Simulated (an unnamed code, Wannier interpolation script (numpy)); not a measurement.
# ZnAg: Hall response under strain, part 2 of 2

How sensitive is the Hall response of ZnAg to the lattice?

unnamed code; PBE, plane waves, spinors with spin–orbit coupling; Wannier interpolation.

So far. Step 5 (SCF on spinors, the unnamed code): The run, held to time reversal, converged; its Fermi energy lies at 16.03 eV on this program's zero. Step 6 (The Wannier set): The run wrote the overlaps, projections and energies for the next step.

## Step 8: Self-consistent run, the unnamed code

Level of this step: PBE plane-wave DFT on spinors with spin-orbit coupling, PAW potentials (unnamed code).

The cell is changed (axial strain -0.040, counted from the unstrained cell), and the chain is run anew.

The cell differs from the one that the last finished run ended in (a 2.814 → 2.931 Å, b 2.814 → 2.931 Å, c 4.327 → 4.241 Å).

Input file input.yaml:

```yaml
crystal:
  lattice:
    - [2.53861001, -1.465955, 0.00099108]
    - [2.53861001, 1.465955, 0.00099108]
    - [-0.02787647, 0.0, 4.24084978]
  atoms:
    - { symbol: Zn, position: [0.33332127, 0.33332127, 0.24999943] }
    - { symbol: Ag, position: [0.66667473, 0.66667473, 0.75000157] }
kpoints:
  mp_grid: { grid: [8, 8, 5] }
  band_path:
    path:
      - [0.0, 0.0, 0.0]
      - [-0.3333692407, 0.3333692407, 0.0]
      - [-0.6666307593, -0.3333692407, 0.0]
      - [-0.5, -0.5, 0.0]
      - [0.0, 0.0, 0.0]
      - [-0.5, -0.5, 0.5]
    npoints: 15
scf:
  occupations: { method: fermi_dirac, width: 0.05 }
  n_extra_bands: 15
  max_iter: 120
hamiltonian:
  xc: pbe
magnetization:
  noncollinear: true
  spin_orbit: true
output:
  write_bands: true
  eigenvalues: true
checkpoint:
  write: ck
```

Run with:

```bash
> dft run input.yaml --threads 4 --pin off --max-ram 9216MiB --backend cpu --events-out ev --progress --plain --runs-dir out
```

Numbers of over 12 decimals in the logs are rounded to 6 here.

The log of the run:

```text
[...]
Crystal: 2 atoms, lattice volume = 31.565 Å³
Basis set: ecut = 420 eV, 609 PW (Γ)
Bands: 46, of which v1, the nominal top of the filled ones, is band 31 counted from 1 (30 counted from 0)
Symmetry: 2 space group operations + 2 with time reversal
[...]
k-points: 93 of 320 (time reversal used)
Projection manifold: j_resolved (fully-relativistic pseudo-atomic orbitals)
[...]
k-point 0: bands = [... 27 lower, 10.5834, 10.8364, 10.8364, 14.0351, 14.0351, 17.9428, 17.9428, 28.6016, ... 11 higher]
  k-point 1: bands = [... 27 lower, 10.5701, 10.8073, 10.8416, 12.1782, 12.1782, 20.4433, 20.4433, 28.7543, ... 11 higher]
  k-point 2: bands = [... 27 lower, 10.1109, 10.6262, 10.6263, 10.7888, 10.8116, 24.5822, 24.5822, 28.8833, ... 11 higher]
  k-point 92: bands = [... 27 lower, 11.4058, 13.4248, 13.4373, 14.1026, 14.1116, 16.7091, 16.7122, 18.1597, ... 11 higher]
[key lines of the parts left out:]
SCF converged after 9 iterations
Magnetization: |M| = 0.0000 μB,  M = (+0.0000, +0.0000, +0.0000) μB
Free energy (F): -10912.021047 eV
Fermi energy:    14.913090 eV
```

It took 6.5 s on 4 threads of AMD EPYC 9R14 (Zen 4), shared host; peak memory 0.67 GiB.

This step gave:

```
Fermi energy : 14.91 eV
```

The run, held to time reversal, converged; its Fermi energy lies at 14.91 eV on this program's zero.

## Step 9: Overlaps and projections

The Wannier step is made anew for this run.

Trial orbitals: Zn 4s, Zn 4p, Zn 3d, Ag 5s, Ag 5p and Ag 4d (36 spinor functions). The windows are counted from the Fermi energy of the run before: outer to 39.5 eV above it, frozen to 3.0 eV.

input.yaml, the sections that differ from step 8:

```yaml
kpoints:
  mp_grid: { grid: [8, 8, 5] }
checkpoint:
  read: ck
output:
  wannier:
    kmesh: [5, 5, 3]
    projections:
      - { species: Zn, l: s, shell: 4 }
      - { species: Zn, l: p, shell: 4 }
      - { species: Zn, l: d, shell: 3 }
      - { species: Ag, l: s, shell: 5 }
      - { species: Ag, l: p, shell: 5 }
      - { species: Ag, l: d, shell: 4 }
    seedname: w
    disentanglement: { window: [5.34, 54.45], frozen_window: [5.34, 17.91] }
# crystal, scf, hamiltonian, magnetization: as in step 8
```

The log of the run:

```text
[...]
Crystal: 2 atoms, lattice volume = 31.565 Å³
Basis set: ecut = 420 eV, 609 PW (Γ)
Bands: 46, of which v1, the nominal top of the filled ones, is band 31 counted from 1 (30 counted from 0)
Symmetry: 2 space group operations + 2 with time reversal
[...]
k-points: 93 of 320 (time reversal used)
Projection manifold: j_resolved (fully-relativistic pseudo-atomic orbitals)
[...]
k-point 0: bands = [... 27 lower, 10.5833, 10.8364, 10.8364, 14.0351, 14.0351, 17.9428, 17.9428, 28.6016, ... 11 higher]
  k-point 1: bands = [... 27 lower, 10.5701, 10.8073, 10.8416, 12.1782, 12.1782, 20.4433, 20.4433, 28.7543, ... 11 higher]
  k-point 2: bands = [... 27 lower, 10.1108, 10.6262, 10.6262, 10.7887, 10.8116, 24.5822, 24.5822, 28.8833, ... 11 higher]
  k-point 92: bands = [... 27 lower, 11.4057, 13.4248, 13.4373, 14.1026, 14.1116, 16.7091, 16.7122, 18.1597, ... 11 higher]
[key lines of the parts left out:]
SCF converged after 3 iterations
Magnetization: |M| = 0.0000 μB,  M = (+0.0000, +0.0000, +0.0000) μB
Free energy (F): -10912.021047 eV
Fermi energy:    14.913085 eV
```

The job ended after 15 s (4 threads; peak memory 0.81 GiB; 50 s of CPU time).

The run wrote the overlaps, projections and energies for the next step.

## Step 10: Sums over the zone

The script again builds its own model from the overlaps and sums it.

Input file berry.in:

```
seed = w
model = projections
fermi_energy = 14.91309
temperature = 300
threads = 4
electrons = 23
meshes = 15 15 9  35 35 21  50 50 30
reduce_mesh = true
outer_window = 5.34 53.70
frozen_window = 5.34 17.91
subspace_iterations = 15
spread_steps = 150
start = atomic
l_leaves_out = 2 5  # p shells of the metals
broadening = 0.1
plane = -0.5 -0.5 -0.0  1 0 0  0 1 0
plane_points = 61
node_window = 0.2
node_mesh = 14
bands_file = bands.tsv
path = 0 0 0  -0.33336924 0.33336924 0  -0.66663076 -0.33336924 0  -0.5 -0.5 0  0 0 0  -0.5 -0.5 0.5
check_window = 1.5
```

Run with:

```bash
> python berry.py berry.in
```

The log of the run:

```text
Wannier interpolation of Berry-phase quantities

 bands 82, functions 36, k-points 75 (5 5 3), neighbours 10
 states in the outer window: 66 to 73; frozen: 22 to 26
 subspace: Omega_I = 21.3234 A^2 after 15 iterations; least singular value of the projections 9.19e-02; spread descent 150 steps; share on the trial orbitals 0.9904
 total spread 27.3945 A^2
   n      centre (A)                     spread (A^2)
   1    2.0531   -0.5611    1.0569     0.9317
   2    2.1042   -0.5323    1.0544     0.9288
   3    1.6882   -0.0253    1.5061     0.7865
   4    1.6877   -0.0299    1.5087     0.7888
   5    1.0034   -0.0170    1.0745     0.9197
   6    1.0062   -0.0382    1.0724     0.9178
[...]
sums are averaged over 4 operations of the point group (2 with time reversal)
 Fermi level of the model for 23 electrons at 300 K: 14.8747 eV (-38 meV from the typed one)

 bands on the path within 1.5 eV of the Fermi level: miss against the run's own, r.m.s. 126.8 meV, largest 469 meV (344 levels)
 model ready after 19 s

 anomalous Hall conductivity at the Fermi level (S/cm)
   mesh            T = 0: yz          zx          xy    |  T: yz          zx          xy       seconds   points summed
   15   15    9          0.0         0.0         0.0  |         0.0         0.0         0.0       1.1      2025
   35   35   21          0.0         0.0         0.0  |         0.0         0.0         0.0       3.5      7500
   50   50   30          0.0         0.0         0.0  |         0.0         0.0         0.0       9.9     21150
 mesh 15 15 9: spin Hall z:xy x:yz y:zx     112.8      28.5     -36.4; orbital     -88.1     -16.7     398.9; Nernst   0.000   0.000   0.000
 mesh 35 35 21: spin Hall z:xy x:yz y:zx      85.5      63.9      11.3; orbital     -48.1     -42.3     388.8; Nernst   0.000   0.000   0.000
 mesh 50 50 30: spin Hall z:xy x:yz y:zx      53.6      62.2      -8.1; orbital     -81.2     -39.8     317.2; Nernst   0.000   0.000   0.000
 largest part removed by the averaging on the shifted mesh 15 15 9 (noise of model and mesh): ahc 110, shc 71, ohc 118

 at the Fermi level, T = 300 K: states below 23.007, density of states 0.530 /eV a cell
[...]
plasma energies xx yy zz (eV):    9.117    9.196    9.139
[...]
spin Hall conductivity ((hbar/e) S/cm); rows current, columns field
   x         0.0       52.0        0.0
             8.8        0.0       62.2
             0.0       44.2        0.0
   y         6.0        0.0      -53.3
             0.0       61.0        0.0
            -8.1        0.0      -16.0
   z         0.0       53.6        0.0
           -22.0        0.0      -22.6
             0.0       21.5        0.0
 orbital (atom-centred) Hall conductivity ((hbar/e) S/cm); rows current, columns field
   x         0.0       -7.7        0.0
            -3.1        0.0      -39.8
             0.0     -304.8        0.0
   y         1.6        0.0       41.1
             0.0       -1.7        0.0
           317.2        0.0        3.6
   z         0.0      -81.2        0.0
            72.0        0.0        7.7
             0.0        5.5        0.0
 Berry curvature dipole D_ab:   0.0000   0.1772   0.0000   0.2808   0.0000   0.0560   0.0000   0.0795   0.0000

[...]
curvature map on 61 x 61 points: largest |Omega| x y z (A^2)        6.7        3.6      185.1

 touching points of neighbouring bands within 0.2 eV: 1 found (1 s; the search isn't exhaustive)
    k (fractional)              lower band  E-EF (eV)  Chern number
  -0.1651   0.2066   0.2536       23      -0.194 line or unresolved

 done after 37 s
```

Wall time 38 s (4 threads); peak memory 0.43 GiB; 87 s of CPU time.

The model misses the run's bands near the Fermi energy by more than 50 meV r.m.s. or 400 meV, so its sums are not taken as properties.

Numbers from this step:

```
least singular value of the projections            : 0.09192
miss along the path near the Fermi energy, r.m.s.  : 0.1268 eV
miss along the path near the Fermi energy, largest : 0.4691 eV
```

## Step 11: Summary of results

- comparison: none obtained

What this shows: Fewer than two runs gave values that stand (unstrained: the model missed its limits, volume strain -0.060: the model missed its limits and axial strain -0.040: the model missed its limits), so the series gives no comparison.

[Logs and program files are shortened in this print: banners, set-up blocks, solver, clock and traceback lines can be left out without a mark of their own.]

[Logs are printed without paths, hosts, clocks, repeated set-up lines and the standing remarks that a program may print on its own settings, such as how far it seeks lower states.]

[Hosts, paths, dates, database ids (printed as entryN), source tags and the programs' standing remarks are cut or masked in the printed files.]

[Where a cell is said to come from a database of computed structures, the database is the Materials Project.]

[Lattice constants of own cells that a recipe calls measured were typed without a cited source.]
